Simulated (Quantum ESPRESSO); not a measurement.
# Energy mapping worked by hand: MnAu4

Can a spin model with two couplings foretell the energy of a further order of MnAu4?

Method: PBE; plane waves with GBRV 1.5 PBE potentials, no spin-orbit coupling, in Quantum ESPRESSO 7.5.

## 1. The structure

It takes space group I4/m (No. 87, tetragonal). Conventional cell: a = 6.531 Å, b = 6.531 Å, c = 4.002 Å, α = 90.00°, β = 90.00°, γ = 90.00°. Nearest to Mn lie 12 Au at 2.86 to 2.93 Å. Au has 9 Au at 2.85 to 2.98 Å and 3 Mn at 2.86 to 2.93 Å nearest. Farther neighbours are not listed.

Structure file:

```cif
data_structure
_symmetry_space_group_name_H-M 'P 1'
_symmetry_Int_Tables_number 1
_cell_length_a 5.0327
_cell_length_b 5.0327
_cell_length_c 5.0327
_cell_angle_alpha 99.096
_cell_angle_beta 99.096
_cell_angle_gamma 133.142
_cell_volume 85.34
loop_
_atom_site_label
_atom_site_type_symbol
_atom_site_fract_x
_atom_site_fract_y
_atom_site_fract_z
_atom_site_occupancy
Mn1 Mn 0.00000 0.00000 0.00000 1
Au2 Au 0.60154 0.79539 0.39693 1
Au3 Au 0.79539 0.39846 0.19384 1
Au4 Au 0.20461 0.60154 0.80616 1
Au5 Au 0.39846 0.20461 0.60307 1
```

The cell comes from Materials Project 2023-11-01, a database of computed structures, and need not be the stable phase.

## 2. The parallel order

All energies count from this run.

File pw.in:

```
&CONTROL
  calculation = 'scf'
  prefix = 'pwscf'
  outdir = './tmp'
  pseudo_dir = './pseudo'
  disk_io = 'nowf'
/
&SYSTEM
  ibrav = 0
  celldm(1) = 8
  nat = 5
  ntyp = 2
  ecutwfc = 40
  ecutrho = 280
  nbnd = 41
  occupations = 'smearing'
  smearing = 'fd'
  degauss = 0.00367493
  nspin = 2
  starting_magnetization(1) = 0.2333
  starting_magnetization(2) = 0
/
&ELECTRONS
  conv_thr = 1d-08
  electron_maxstep = 150
  mixing_beta = 0.3
/
ATOMIC_SPECIES
Mn     54.9380 mn_pbe_v1.5.uspp.F.UPF
Au    196.9666 au_pbe_v1.uspp.F.UPF
CELL_PARAMETERS alat
  -0.7713098232084    0.7713098232084    0.4726816080395
   0.7713098232084   -0.7713098232084    0.4726816080395
   0.7713098232084    0.7713098232084   -0.4726816080395
ATOMIC_POSITIONS crystal
Mn      0.0000000000    0.0000000000    0.0000000000
Au      0.6015449600    0.7953882600    0.3969332300
Au      0.7953882600    0.3984550400    0.1938433000
Au      0.2046117400    0.6015449600    0.8061567000
Au      0.3984550400    0.2046117400    0.6030667700
K_POINTS automatic
10 10 10 0 0 0
```

The run is started by

```
$ OMP_NUM_THREADS=1 mpirun -n 4 pw.x -nk 4 -in pw.in > pw.out
```

The log of the run:

```text
Program PWSCF v.7.5 starts
     [... lines left out ...]
     number of atoms/cell      =            5
     [... lines left out ...]
     number of electrons       =        59.00
     number of Kohn-Sham states=           41
     kinetic-energy cutoff     =      40.0000  Ry
     charge density cutoff     =     280.0000  Ry
     scf convergence threshold =      1.0E-08
     [... lines left out ...]
      8 Sym. Ops., with inversion, found
     [... lines left out ...]
     number of k points=   144  Fermi-Dirac smearing, width (Ry)=  0.0037
     [... lines left out ...]
     iteration # 15     ecut=    40.00 Ry     beta= 0.30
     [... lines left out ...]
     Magnetic moment per site  (integrated on atomic sphere of radius R)
     atom   1 (R=0.278)  charge= 13.6726  magn=  4.0347
     atom   2 (R=0.278)  charge=  9.2827  magn=  0.0254
     atom   3 (R=0.278)  charge=  9.2827  magn=  0.0254
     atom   4 (R=0.278)  charge=  9.2827  magn=  0.0254
     atom   5 (R=0.278)  charge=  9.2827  magn=  0.0254
     [... lines left out ...]
     the Fermi energy is    15.0142 ev
!    total energy              =    -671.19396936 Ry
     estimated scf accuracy    <          6.1E-10 Ry
     smearing contrib. (-TS)   =      -0.00094334 Ry
     [... lines left out ...]
     total magnetization       =     4.16 Bohr mag/cell
     absolute magnetization    =     4.52 Bohr mag/cell
     convergence has been achieved in  15 iterations
   JOB DONE.
```

The job ended after 4 min (4 MPI ranks of Arm Neoverse V1, shared host; peak memory 1.1 GiB; 16 min of CPU time).

Spin moment in the atom's sphere by atom:

| atom | spin moment in the atom's sphere (μB) |
| --- | --- |
| Mn1 | 4.03 |
| Au2 | 0.03 |
| Au3 | 0.03 |
| Au4 | 0.03 |
| Au5 | 0.03 |

This step gave:

```yaml
smearing_term_ts: 0.01283 eV
magnetization: 4.158 μB
absolute_magnetization: 4.522 μB
final_state: ferromagnetic
```

## 3. The orders used for the fit

The other orders were run with the same settings, on meshes that hold the same points. Free energies are divided by the number of Mn atoms; q is in fractions of the reciprocal vectors of the first run's cell.

| order | atoms | mesh | free energy (eV) | eV per Mn | largest moment (μB) |
| --- | --- | --- | --- | --- | --- |
| F + | 5 | 10×10×10 | -9132.0592 | -9132.0592 | 4.03 |
| AF q=(0,0,1/2) +- | 10 | 10×10×5 | -18263.9633 | -9131.9816 | 4.07 |
| AF q=(0,1/2,0) +- | 10 | 10×5×10 | -18263.9581 | -9131.9791 | 4.08 |

## 4. Counting neighbours

With E = −Σ J e_i·e_j over ordered pairs of unit vectors, turning a neighbour from parallel to opposed costs 2J a Mn atom. So an order lies 2 Σ n J over the parallel one, n being the opposed neighbours in each shell.

| shell | distance (Å) | neighbours | opposed in AF q=(0,0,1/2) +- | opposed in AF q=(1/2,1/2,1/2) +- | opposed in AF q=(0,1/2,0) +- |
| --- | --- | --- | --- | --- | --- |
| J1 | 4.00 | 2 | 0 | 0 | 2 |
| J2 | 5.03 | 8 | 4 | 8 | 4 |
| J3 | 6.53 | 4 | 4 | 0 | 2 |

Only J1 and J2 are kept.

## 5. Solving

```
2 × 4 × J2 = +77.5 meV    (AF q=(0,0,1/2) +-)
2 × 2 × J1 + 2 × 4 × J2 = +80.1 meV    (AF q=(0,1/2,0) +-)
J1 = +0.65 meV
J2 = +9.69 meV
```

## 6. The test

The couplings now give the orders that were left out:

```
2 × 8 × (+9.69) = +155.0 meV    (AF q=(1/2,1/2,1/2) +-)
```

The runs themselves:

| order | atoms | mesh | free energy (eV) | eV per Mn | largest moment (μB) | over the parallel order (meV) | foretold (meV) |
| --- | --- | --- | --- | --- | --- | --- | --- |
| AF q=(1/2,1/2,1/2) +- | 10 | 5×10×10 | -18263.9356 | -9131.9678 | 4.09 | +91.4 | +155.0 |

## 7. Outcome

| Item | Value |
| --- | --- |
| J1 (Mn–Mn at 4.00 Å) | 0.65 meV |
| J2 (Mn–Mn at 5.03 Å) | 9.69 meV |
| largest miss on the orders left out | 64 meV |

The model misses the order left out by 64 meV, 70 % of the largest energy difference, so it fails: these couplings alone don't describe the crystal. The largest moment changes by 1.4 % between the orders. Shells that were dropped are folded into the couplings or show in the miss.

[Logs and program files are shortened in this print: banners, set-up blocks, solver, clock and traceback lines can be left out without a mark of their own.]

[Logs are printed without paths, hosts, clocks, repeated set-up lines and the standing remarks that a program may print on its own settings, such as how far it seeks lower states.]

[Hosts, paths, dates, database ids (printed as entryN), source tags and the programs' standing remarks are cut or masked in the printed files.]

[Where a cell is said to come from a database of computed structures, the database is the Materials Project.]
